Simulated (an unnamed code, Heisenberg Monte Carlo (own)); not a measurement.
# hypothetical TlNiI3: checking a spin model with pencil and paper

Task: from a short table of exchange couplings for hypothetical TlNiI3, derive the molecular field and what follows from it.

Main program and level: unnamed code; r²SCAN with U = 1.8 eV on Ni d; plane-wave spin-polarised DFT, collinear, default PAW files, exchange couplings from one run's states.

In doubt: couplings from runs with rigid moments are approximate, which bears on exchange couplings and what follows from them.

## Step 1: The structure

It takes space group Pm-3m (No. 221, cubic). Conventional cell: a = 5.568 Å, b = 5.568 Å, c = 5.568 Å, α = 90.00°, β = 90.00°, γ = 90.00°. Nearest to Ni lie 6 I at 2.78 Å. Nearest to Tl lie 12 I at 3.94 Å. I has 2 Ni at 2.78 Å nearest. Relaxed from a cell built as: invented: MnTlCl3 (Pm-3m) with I for Cl, Ni for Mn. Farther neighbours and most contacts between anions are not listed.

As a file:

```cif
data_structure
_symmetry_space_group_name_H-M 'P 1'
_symmetry_Int_Tables_number 1
_cell_length_a 11.1366
_cell_length_b 7.8748
_cell_length_c 7.8748
_cell_angle_alpha 60.000
_cell_angle_beta 45.000
_cell_angle_gamma 45.000
_cell_volume 345.30
loop_
_atom_site_label
_atom_site_type_symbol
_atom_site_fract_x
_atom_site_fract_y
_atom_site_fract_z
_atom_site_occupancy
Ni1 Ni 0.75000 0.50000 0.50000 1
Ni2 Ni 0.25000 0.50000 0.50000 1
Tl3 Tl 0.00000 0.00000 0.00000 1
Tl4 Tl 0.50000 0.00000 0.00000 1
I5 I 0.50000 0.50000 0.50000 1
I6 I 0.00000 0.50000 0.50000 1
I7 I 0.00000 0.50000 0.00000 1
I8 I 0.50000 0.50000 0.00000 1
I9 I 0.00000 0.00000 0.50000 1
I10 I 0.50000 0.00000 0.50000 1
```

## Step 2: What the run gave

Contents of input.yaml:

```yaml
crystal:
  lattice:
    - [11.13663122, 0.0, 0.0]
    - [5.56831561, 5.56831561, 0.0]
    - [5.56831561, 0.0, 5.56831561]
  atoms:
    - { symbol: Ni, position: [0.75, 0.5, 0.5], spin: 1.4 }
    - { symbol: Ni, position: [0.25, 0.5, 0.5], spin: -1.4 }
    - { symbol: Tl, position: [0.0, 0.0, 0.0] }
    - { symbol: Tl, position: [0.5, 0.0, 0.0] }
    - { symbol: I, position: [0.5, 0.5, 0.5] }
    - { symbol: I, position: [0.0, 0.5, 0.5] }
    - { symbol: I, position: [0.0, 0.5, 0.0] }
    - { symbol: I, position: [0.5, 0.5, 0.0] }
    - { symbol: I, position: [0.0, 0.0, 0.5] }
    - { symbol: I, position: [0.5, 0.0, 0.5] }
magnetization:
  spin_polarized: true
kpoints:
  mp_grid: { grid: [2, 4, 4] }
  band_path:
    path:
      - [0.0, 0.0, 0.0]
      - [0.0, 0.5, 0.0]
      - [0.25, 0.625, 0.25]
      - [0.75, 0.75, 0.375]
      - [0.0, 0.0, 0.0]
      - [0.5, 0.5, 0.5]
      - [0.5, 0.75, 0.25]
    npoints: 11
hamiltonian:
  xc: r2scan
  hubbard:
    sites: [{ species: Ni, l: d, u_eff: 1.8, starting_ns: occupation_matrices }]
scf:
  occupations: { method: fermi_dirac, width: 0.02 }
  lower_state_search: "off"
output:
  write_bands: true
  eigenstates:
    nscf_kmesh: { grid: [2, 4, 4] }
    top_band: c123
    exchange_couplings: { magnetic: [{ species: Ni }] }
checkpoint:
  read: ground.run
```

Command:

```bash
> dft run input.yaml --threads 2 --pin off --max-ram 5120MiB --backend cpu --events-out ev --progress --plain --runs-dir out
```

Numbers of over 12 decimals in the logs are rounded to 6 here.

Output:

```text
[...]
k-point 0 ↑: bands = [... 78 lower, 5.3703, 6.1110, 6.1110, 6.1110, 7.3663, 7.8149, 7.8149, 11.0901, ... 15 higher]
  k-point 1 ↑: bands = [... 78 lower, 5.3160, 5.5824, 5.5824, 6.1094, 7.0119, 7.8084, 8.6829, 9.8677, ... 15 higher]
  k-point 2 ↑: bands = [... 78 lower, 4.9673, 5.3532, 5.3532, 6.1078, 6.5867, 7.8020, 8.8189, 9.2356, ... 15 higher]
  k-point 9 ↓: bands = [... 78 lower, 5.4228, 5.4358, 5.6919, 5.7049, 7.2294, 7.2728, 8.9935, 9.7144, ... 15 higher]
Occupation matrices written to <dir>
[key lines of the parts left out:]
SCF converged after 23 iterations
Magnetization: -0.0000 μB (82.0000 up, 82.0000 down)
Free energy (F): -79778.867445 eV
Fermi energy:    6.361932 eV
```

Elapsed: 6.4 min, on 2 threads of Arm Neoverse V2, shared host; peak memory 3.2 GiB; 13 min of CPU time.

No rotation is typed; constrained moments failed or did not fit here, and the run fell back to rigid ones.

This run about the antiferromagnetic state, at rigid moments, gave the couplings below. The convention is E = −Σ J_ij e_i·e_j over ordered pairs of unit vectors, so every pair counts twice and J > 0 favours parallel moments. The Ni atoms that carry the moments see the same couplings, so one of them stands for all; s is +1 for neighbours whose moment is parallel in this state and −1 for opposed ones.

```
distance (Å)  neighbours z   s  J (meV)
        5.57             6  -1    -12.1
        7.87            12  +1   -0.309
```

Shells beyond 7.87 Å are left out: from this cut on the running sum stays, over the next shells, within 2.5 % of the sum out to 9.6 Å, so closeness to the program's value is partly built in; the exercise shows the formula.

## Step 3: Mean-field temperature

Replace the neighbours of one spin by their thermal mean, ⟨e_j⟩ = s_j m ẑ. Since each pair enters the energy twice, the spin feels E = −h e_z with h = 2 J₀ m and J₀ = Σ z s J. A classical unit vector in this field has m = L(h/k_BT), and the Langevin function starts as L(x) ≈ x/3. A solution with m ≠ 0 first appears where 2 J₀/(3 k_BT) = 1.

| distance (Å) | z × s × J | term (meV) | running J₀ (meV) | 2 J₀/3k_B (K) |
| --- | --- | --- | --- | --- |
| 5.57 | 6 × (-1) × (-12.1) | 72.6 | 72.6 | 562 |
| 7.87 | 12 × (+1) × (-0.309) | -3.71 | 68.9 | 533 |

With k_B = 0.08617 meV/K: T = 2 × 68.89 / (3 × 0.08617) = 533 K. The program, summing all shells, gives 522 K.

## Step 4: Energies of other orders

The energy of a collinear order is −Σ z s J a spin, with the signs s of that order. Summed by program over every pair out to 9.6 Å, against the free energies of self-consistent runs at a smearing of 0.02 eV (meV a magnetic atom, above «antiferro q=(1/2,1/2,1/2) +−»; q in fractions of the reciprocal vectors of the smallest cell):

| typed order | from the couplings | self-consistent | largest moment (μB) |
| --- | --- | --- | --- |
| antiferro q=(0,1/2,1/2) +− | 43.4 | 47.2 | 1.48 |
| antiferro q=(0,0,1/2) +− | 91.6 | 122 | 1.55 |
| ferro + | 145 | 221 | 1.64 |

## Step 5: Results

```yaml
j0_from_the_table: 68.9 meV
mean_field_temperature_by_hand: 533 K
mean_field_temperature_of_the_program: 522 K
```

**Reading.** The table gives J₀ = 68.9 meV and a mean-field temperature of 533 K, 2.0 % from the program's value. Summed by distance, the neighbours at 5.57 Å support the order most, with 72.6 meV. The negative terms, 1 of 2, work against the order and lower J₀ by 3.71 meV together. The couplings miss the energies of the other orders by up to 34 %; leaving out the last 1 Å of pairs moves the sums by up to 0.0920 meV. Fluctuations lower the estimate: 328 K by Tyablikov, 357 K by Monte Carlo (own code), smoothed heat-capacity peak and 392 K by its susceptibility peak, against 522 K in mean field.

To bear in mind: This exercise is set only for crystals whose listed pairs give the program's mean-field value within 4 %, so that agreement is no test of the method. Temperatures are for classical spins of fixed length. Couplings at rigid moments can miss size and sign. The program's own search for lower states was off in the run that this rests on. The compound is invented; its stability against other structures was not tested.

[Logs and program files are shortened in this print: banners, set-up blocks, solver, clock and traceback lines can be left out without a mark of their own.]

[Logs are printed without paths, hosts, clocks, repeated set-up lines and the standing remarks that a program may print on its own settings, such as how far it seeks lower states.]

[Hosts, paths, dates, database ids (printed as entryN), source tags and the programs' standing remarks are cut or masked in the printed files.]

[Where a cell is said to come from a database of computed structures, the database is the Materials Project.]
